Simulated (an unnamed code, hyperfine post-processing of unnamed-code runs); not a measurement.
# From spin density to shift: 29Si in NaTiSi2O6

A spin-polarised calculation (DFT, PBEsol+U, plane-wave PAW, default files (PAW set soft_2), collinear spin, scalar-relativistic; the unnamed code) with all Ti moments parallel (S = 0.5 each) puts a spin density ρ↑ − ρ↓ of 0.1132 e/Å³, counted along the moments, at one Si nucleus (3 Ti through links of 121 to 123° (2) and 147° (1)). Take g = 2, spin-only moments and Θ = 0 K (a pure Curie law); γ/2π of 29Si is -8.4655 MHz/T.

**Task.** Find the contact field, the hyperfine constant and the contact shift at 320 K and 380 K, supposing that the crystal is a paramagnet with these local moments at both.

1. A spin density ρ_s carries a moment density μB ρ_s, and the contact field is B_c = (2μ₀/3) μB ρ_s. For 1 e/Å³ that is 7.769 T, so B_c = 0.8795 T.

2. With H = A S·I summed over the ions, A = γB_c/(2πS) = -8.4655 × 0.8795 / 0.5 = -14.9 MHz.

3. In a field B0 the paramagnet reaches only a fraction of saturation, M/M_sat = g μB (S + 1) B0 / [3 k_B (T − Θ)]. At 320 K this is 2.0991e-03 per tesla, or 2.46 % at 11.7 T.

4. The shift is that fraction of B_c over B0, so B0 drops out: δ = 0.8795 × 2.0991e-03 × 10⁶ = 1850 ppm at 320 K.

5. At 380 K it scales by (320 − Θ)/(380 − Θ) = 0.842, to 1550 ppm.

6. The sign says that the spin at the nucleus is parallel to the Ti moments, as where half-filled orbitals delocalise onto the site. Over this level and the 2 others of the session's ladder with the same moment and an open gap (any hybrids aside), the field runs from 0.778 to 1.12 T. Orbital and pseudocontact parts are not included.

Run time: 31 s on 8 threads of Arm Neoverse V1, shared host (unnamed code, SCF and fields at the nuclei, PBEsol+U, spin-polarised, NaTiSi2O6, 20 atoms, k-mesh 4×4×5, cutoff 420 eV).

[Hosts, paths, dates, database ids (printed as entryN), source tags and the programs' standing remarks are cut or masked in the printed files.]
